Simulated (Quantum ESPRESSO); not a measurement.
## BaMn2Sb2: which magnetic order is lowest

A self-consistent run ends on one state, which hangs on the start. Several orders of BaMn2Sb2 are started in Quantum ESPRESSO and their energies compared.

Method: PBE; plane waves with GBRV 1.5 PBE potentials, no spin-orbit coupling, in Quantum ESPRESSO 7.5.

## (1) The starting structure

The structure is tetragonal, space group I4/mmm (No. 139). Conventional cell: a = 4.530 Å, b = 4.530 Å, c = 12.944 Å, α = 90.00°, β = 90.00°, γ = 90.00°. Nearest to Ba lie 8 Sb at 3.66 Å and 8 Mn at 3.95 Å. Nearest to Mn lie 4 Sb at 2.70 Å and 4 Mn at 3.20 Å and 4 Ba at 3.95 Å. Sb has 4 Mn at 2.70 Å and 1 Sb at 3.53 Å and 4 Ba at 3.66 Å nearest. Farther neighbours are not listed.

Structure file:

```cif
data_structure
_symmetry_space_group_name_H-M 'I4/mmm'
_symmetry_Int_Tables_number 139
_cell_length_a 4.5303
_cell_length_b 4.5303
_cell_length_c 12.9438
_cell_angle_alpha 90.000
_cell_angle_beta 90.000
_cell_angle_gamma 90.000
_cell_volume 265.65
loop_
_atom_site_label
_atom_site_type_symbol
_atom_site_symmetry_multiplicity
_atom_site_Wyckoff_symbol
_atom_site_fract_x
_atom_site_fract_y
_atom_site_fract_z
_atom_site_occupancy
Ba1 Ba 2 a 0.00000 0.00000 0.00000 1
Mn1 Mn 4 d 0.00000 0.50000 0.25000 1
Sb1 Sb 4 e 0.50000 0.50000 0.13623 1
```

The cell comes from Materials Project 2023-11-01, a database of computed structures, and need not be the stable phase.

## (2) Run 1, typed as ferro ++

The signs are those of the starting moments on the seeded atoms, the atoms that are given a moment.

Contents of pw.in:

```
&CONTROL
  calculation = 'scf'
  prefix = 'pwscf'
  outdir = './tmp'
  pseudo_dir = './pseudo'
  disk_io = 'nowf'
  tprnfor = .true.
  tstress = .true.
/
&SYSTEM
  ibrav = 0
  celldm(1) = 8
  nat = 5
  ntyp = 3
  ecutwfc = 40
  ecutrho = 280
  nbnd = 49
  occupations = 'smearing'
  smearing = 'fd'
  degauss = 0.00734986
  nspin = 2
  starting_magnetization(1) = 0
  starting_magnetization(2) = 0.2333
  starting_magnetization(3) = 0
/
&ELECTRONS
  conv_thr = 1d-08
  electron_maxstep = 150
  mixing_beta = 0.3
/
ATOMIC_SPECIES
Ba    137.3270 ba_pbe_v1.uspp.F.UPF
Mn     54.9380 mn_pbe_v1.5.uspp.F.UPF
Sb    121.7600 sb_pbe_v1.4.uspp.F.UPF
CELL_PARAMETERS alat
  -0.5350648500468    0.5350648500468    1.5287676478349
   0.5350648500468   -0.5350648500468    1.5287676478349
   0.5350648500468    0.5350648500468   -1.5287676478349
ATOMIC_POSITIONS crystal
Ba      0.0000000000    0.0000000000    0.0000000000
Mn      0.7500000000    0.2500000000    0.5000000000
Mn      0.2500000000    0.7500000000    0.5000000000
Sb      0.6362330000    0.6362330000    0.0000000000
Sb      0.3637670000    0.3637670000    0.0000000000
K_POINTS automatic
10 10 10 0 0 0
```

Command:

```sh
OMP_NUM_THREADS=1 mpirun -n 8 pw.x -nk 8 -in pw.in > pw.out
```

The log of the run:

```text
Program PWSCF v.7.5 starts

     Message from routine setup:
     using ibrav=0 with symmetry is DISCOURAGED, use correct ibrav instead

     K-points division:     npool     =       8
     Subspace diagonalization in iterative solution of the eigenvalue problem:

     G-vector sticks info
     --------------------
     sticks:   dense  smooth     PW     G-vecs:    dense   smooth      PW
     Sum        3309    1889    639                70853    30689    6101

     Using Slab Decomposition

     bravais-lattice index     =            0
     lattice parameter (alat)  =       8.0000  a.u.
     unit-cell volume          =     896.3637 (a.u.)^3
     number of atoms/cell      =            5
     number of atomic types    =            3
     number of electrons       =        70.00
     number of Kohn-Sham states=           49
     kinetic-energy cutoff     =      40.0000  Ry
     charge density cutoff     =     280.0000  Ry
     scf convergence threshold =      1.0E-08
     mixing beta               =       0.3000
     number of iterations used =            8  plain     mixing
     Exchange-correlation=  SLA  PW   PBX  PBC
                           (   1   4   3   4   0   0   0)

     celldm(1)=   8.000000  celldm(2)=   0.000000  celldm(3)=   0.000000
     celldm(4)=   0.000000  celldm(5)=   0.000000  celldm(6)=   0.000000

     crystal axes: (cart. coord. in units of alat)
               a(1) = (  -0.535065   0.535065   1.528768 )
               a(2) = (   0.535065  -0.535065   1.528768 )
               a(3) = (   0.535065   0.535065  -1.528768 )

     reciprocal axes: (cart. coord. in units 2 pi/alat)
               b(1) = ( -0.000000  0.934466  0.327061 )
               b(2) = (  0.934466 -0.000000  0.327061 )
               b(3) = (  0.934466  0.934466  0.000000 )

     PseudoPot. # 1 for Ba read from file:
     ba_pbe_v1.uspp.F.UPF
     Pseudo is Ultrasoft + core correction, Zval = 10.0
     Generated by new atomic code, or converted to UPF format
     Using radial grid of  907 points,  7 beta functions with:
                l(1) =   0
                l(2) =   0
                l(3) =   1
                l(4) =   1
                l(5) =   2
                l(6) =   2
                l(7) =   3
     Q(r) pseudized with  6 coefficients,  rinner =    1.700   1.700   1.700
                                                       1.700   1.700   1.700
                                                       1.700

     PseudoPot. # 2 for Mn read from file:
     mn_pbe_v1.5.uspp.F.UPF
     Pseudo is Ultrasoft + core correction, Zval = 15.0
     Generated by new atomic code, or converted to UPF format
     Using radial grid of  859 points,  6 beta functions with:
                l(1) =   0
                l(2) =   0
                l(3) =   1
                l(4) =   1
                l(5) =   2
                l(6) =   2
     Q(r) pseudized with  8 coefficients,  rinner =    0.950   0.950   0.950
                                                       0.950   0.950

     PseudoPot. # 3 for Sb read from file:
     sb_pbe_v1.4.uspp.F.UPF
     Pseudo is Ultrasoft + core correction, Zval = 15.0
     Generated by new atomic code, or converted to UPF format
     Using radial grid of  891 points,  6 beta functions with:
                l(1) =   0
                l(2) =   0
                l(3) =   1
                l(4) =   1
                l(5) =   2
                l(6) =   2
     Q(r) pseudized with  8 coefficients,  rinner =    1.350   1.350   1.350
                                                       1.350   1.350

     atomic species   valence    mass     pseudopotential
     Ba               10.00   137.32700     Ba( 1.00)
     Mn               15.00    54.93800     Mn( 1.00)
     Sb               15.00   121.76000     Sb( 1.00)

     Starting magnetic structure
     atomic species   magnetization
     Ba              0.000
     Mn              0.233
     Sb              0.000

     16 Sym. Ops., with inversion, found

   Cartesian axes

     site n.     atom                  positions (alat units)
         1        Ba     tau(   1) = (   0.0000000   0.0000000   0.0000000  )
         2        Mn     tau(   2) = (   0.0000000   0.5350649   0.7643838  )
         3        Mn     tau(   3) = (   0.5350649   0.0000000   0.7643838  )
         4        Sb     tau(   4) = (  -0.0000000   0.0000000   1.9453049  )
         5        Sb     tau(   5) = (   0.0000000   0.0000000   1.1122304  )

     number of k points=   102  Fermi-Dirac smearing, width (Ry)=  0.0073

     Number of k-points >= 100: set verbosity='high' to print them.

     Dense  grid:    70853 G-vectors     FFT dimensions: (  75,  75,  75)

     Smooth grid:    30689 G-vectors     FFT dimensions: (  60,  60,  60)

     Check: negative core charge=   -0.000022
     Generating pointlists ...
     new r_m :   0.3563 (alat units)  2.8504 (a.u.) for type    1
     new r_m :   0.2633 (alat units)  2.1060 (a.u.) for type    2
     new r_m :   0.2633 (alat units)  2.1060 (a.u.) for type    3

     Initial potential from superposition of free atoms

     starting charge      66.9848, renormalised to      70.0000

     negative rho (up, down):  5.002E-02 5.003E-02
     Starting wfcs are   57 randomized atomic wfcs

     Self-consistent Calculation

     iteration #  1     ecut=    40.00 Ry     beta= 0.30
     Davidson diagonalization with overlap
     ethr =  1.00E-02,  avg # of iterations =  4.5

     negative rho (up, down):  4.491E-02 4.498E-02

     total energy              =    -856.69608893 Ry
     estimated scf accuracy    <      17.04802469 Ry

     total magnetization       =     3.47 Bohr mag/cell
     absolute magnetization    =     3.76 Bohr mag/cell

     iteration #  2     ecut=    40.00 Ry     beta= 0.30
     Davidson diagonalization with overlap
     ethr =  1.00E-02,  avg # of iterations =  3.5

     negative rho (up, down):  4.436E-02 4.440E-02

     total energy              =    -859.87355760 Ry
     estimated scf accuracy    <      45.04995220 Ry

     total magnetization       =     0.48 Bohr mag/cell
     absolute magnetization    =     0.52 Bohr mag/cell

     iteration #  3     ecut=    40.00 Ry     beta= 0.30
     Davidson diagonalization with overlap
     ethr =  1.00E-02,  avg # of iterations =  2.0

     negative rho (up, down):  4.382E-02 4.388E-02

     total energy              =    -862.65682746 Ry
     estimated scf accuracy    <       0.66018278 Ry

     total magnetization       =     5.71 Bohr mag/cell
     absolute magnetization    =     6.12 Bohr mag/cell

     [... further iterations left out ...]

     iteration # 12     ecut=    40.00 Ry     beta= 0.30
     Davidson diagonalization with overlap
     ethr =  7.88E-09,  avg # of iterations =  4.0

     negative rho (up, down):  4.321E-02 4.392E-02

     total energy              =    -862.71733370 Ry
     estimated scf accuracy    <       0.00000386 Ry

     total magnetization       =     7.63 Bohr mag/cell
     absolute magnetization    =     8.09 Bohr mag/cell

     iteration # 13     ecut=    40.00 Ry     beta= 0.30
     Davidson diagonalization with overlap
     ethr =  5.51E-09,  avg # of iterations =  2.1

     negative rho (up, down):  4.322E-02 4.392E-02

     total energy              =    -862.71733428 Ry
     estimated scf accuracy    <       0.00000042 Ry

     total magnetization       =     7.63 Bohr mag/cell
     absolute magnetization    =     8.09 Bohr mag/cell

     iteration # 14     ecut=    40.00 Ry     beta= 0.30
     Davidson diagonalization with overlap
     ethr =  6.04E-10,  avg # of iterations =  3.0

     negative rho (up, down):  4.322E-02 4.392E-02

     total energy              =    -862.71733442 Ry
     estimated scf accuracy    <       0.00000003 Ry

     total magnetization       =     7.63 Bohr mag/cell
     absolute magnetization    =     8.09 Bohr mag/cell

     iteration # 15     ecut=    40.00 Ry     beta= 0.30
     Davidson diagonalization with overlap
     ethr =  4.89E-11,  avg # of iterations =  3.3

     negative rho (up, down):  4.322E-02 4.392E-02

     Magnetic moment per site  (integrated on atomic sphere of radius R)
     atom   1 (R=0.356)  charge=  8.1959  magn=  0.0444
     atom   2 (R=0.263)  charge= 13.5099  magn=  3.6056
     atom   3 (R=0.263)  charge= 13.5099  magn=  3.6056
     atom   4 (R=0.263)  charge= 12.2913  magn= -0.0569
     atom   5 (R=0.263)  charge= 12.2913  magn= -0.0569

     End of self-consistent calculation

     Number of k-points >= 100: set verbosity='high' to print the bands.

     the Fermi energy is    10.8210 ev

!    total energy              =    -862.71733448 Ry
     estimated scf accuracy    <          4.6E-09 Ry
     smearing contrib. (-TS)   =      -0.01045173 Ry
     internal energy E=F+TS    =    -862.70688275 Ry

     The total energy is F=E-TS. E is the sum of the following terms:
     one-electron contribution =    -527.90870114 Ry
     hartree contribution      =     294.93871652 Ry
     xc contribution           =    -169.30030788 Ry
     ewald contribution        =    -460.43659025 Ry

     total magnetization       =     7.63 Bohr mag/cell
     absolute magnetization    =     8.09 Bohr mag/cell

     convergence has been achieved in  15 iterations

     negative rho (up, down):  4.322E-02 4.392E-02

     Forces acting on atoms (cartesian axes, Ry/au):

     atom    1 type  1   force =     0.00000000    0.00000000    0.00000000
     atom    2 type  2   force =     0.00000000   -0.00000000   -0.00000000
     atom    3 type  2   force =    -0.00000000    0.00000000    0.00000000
     atom    4 type  3   force =     0.00000000    0.00000000   -0.00225999
     atom    5 type  3   force =    -0.00000000   -0.00000000    0.00225999

     Total force =     0.003196     Total SCF correction =     0.000163

     Computing stress (Cartesian axis) and pressure

     negative rho (up, down):  4.322E-02 4.392E-02
          total   stress  (Ry/bohr**3)                   (kbar)     P=        2.89
   0.00001305   0.00000000  -0.00000000            1.92        0.00       -0.00
   0.00000000   0.00001305  -0.00000000            0.00        1.92       -0.00
  -0.00000000  -0.00000000   0.00003289           -0.00       -0.00        4.84

=------------------------------------------------------------------------------=
   JOB DONE.
=------------------------------------------------------------------------------=
```

Run time: 9.9 min. Hardware: 8 MPI ranks of Arm Neoverse N1, shared host; peak memory 2.2 GiB; 79 min of CPU time.

Spin moment in the atom's sphere by atom:

| atom | spin moment in the atom's sphere (μB) |
| --- | --- |
| Ba1 | 0.04 |
| Mn2 | 3.61 |
| Mn3 | 3.61 |
| Sb4 | -0.06 |
| Sb5 | -0.06 |

This step gave:

```yaml
smearing_term_ts: 0.1422 eV
pressure: 0.2893 GPa
magnetization: 7.635 μB
absolute_magnetization: 8.093 μB
final_state: ferromagnetic
```

(Part 1 of 2 ends here.)

[Logs and program files are shortened in this print: banners, set-up blocks, solver, clock and traceback lines can be left out without a mark of their own.]

[Logs are printed without paths, hosts, clocks, repeated set-up lines and the standing remarks that a program may print on its own settings, such as how far it seeks lower states.]

[Hosts, paths, dates, database ids (printed as entryN), source tags and the programs' standing remarks are cut or masked in the printed files.]

[Where a cell is said to come from a database of computed structures, the database is the Materials Project.]
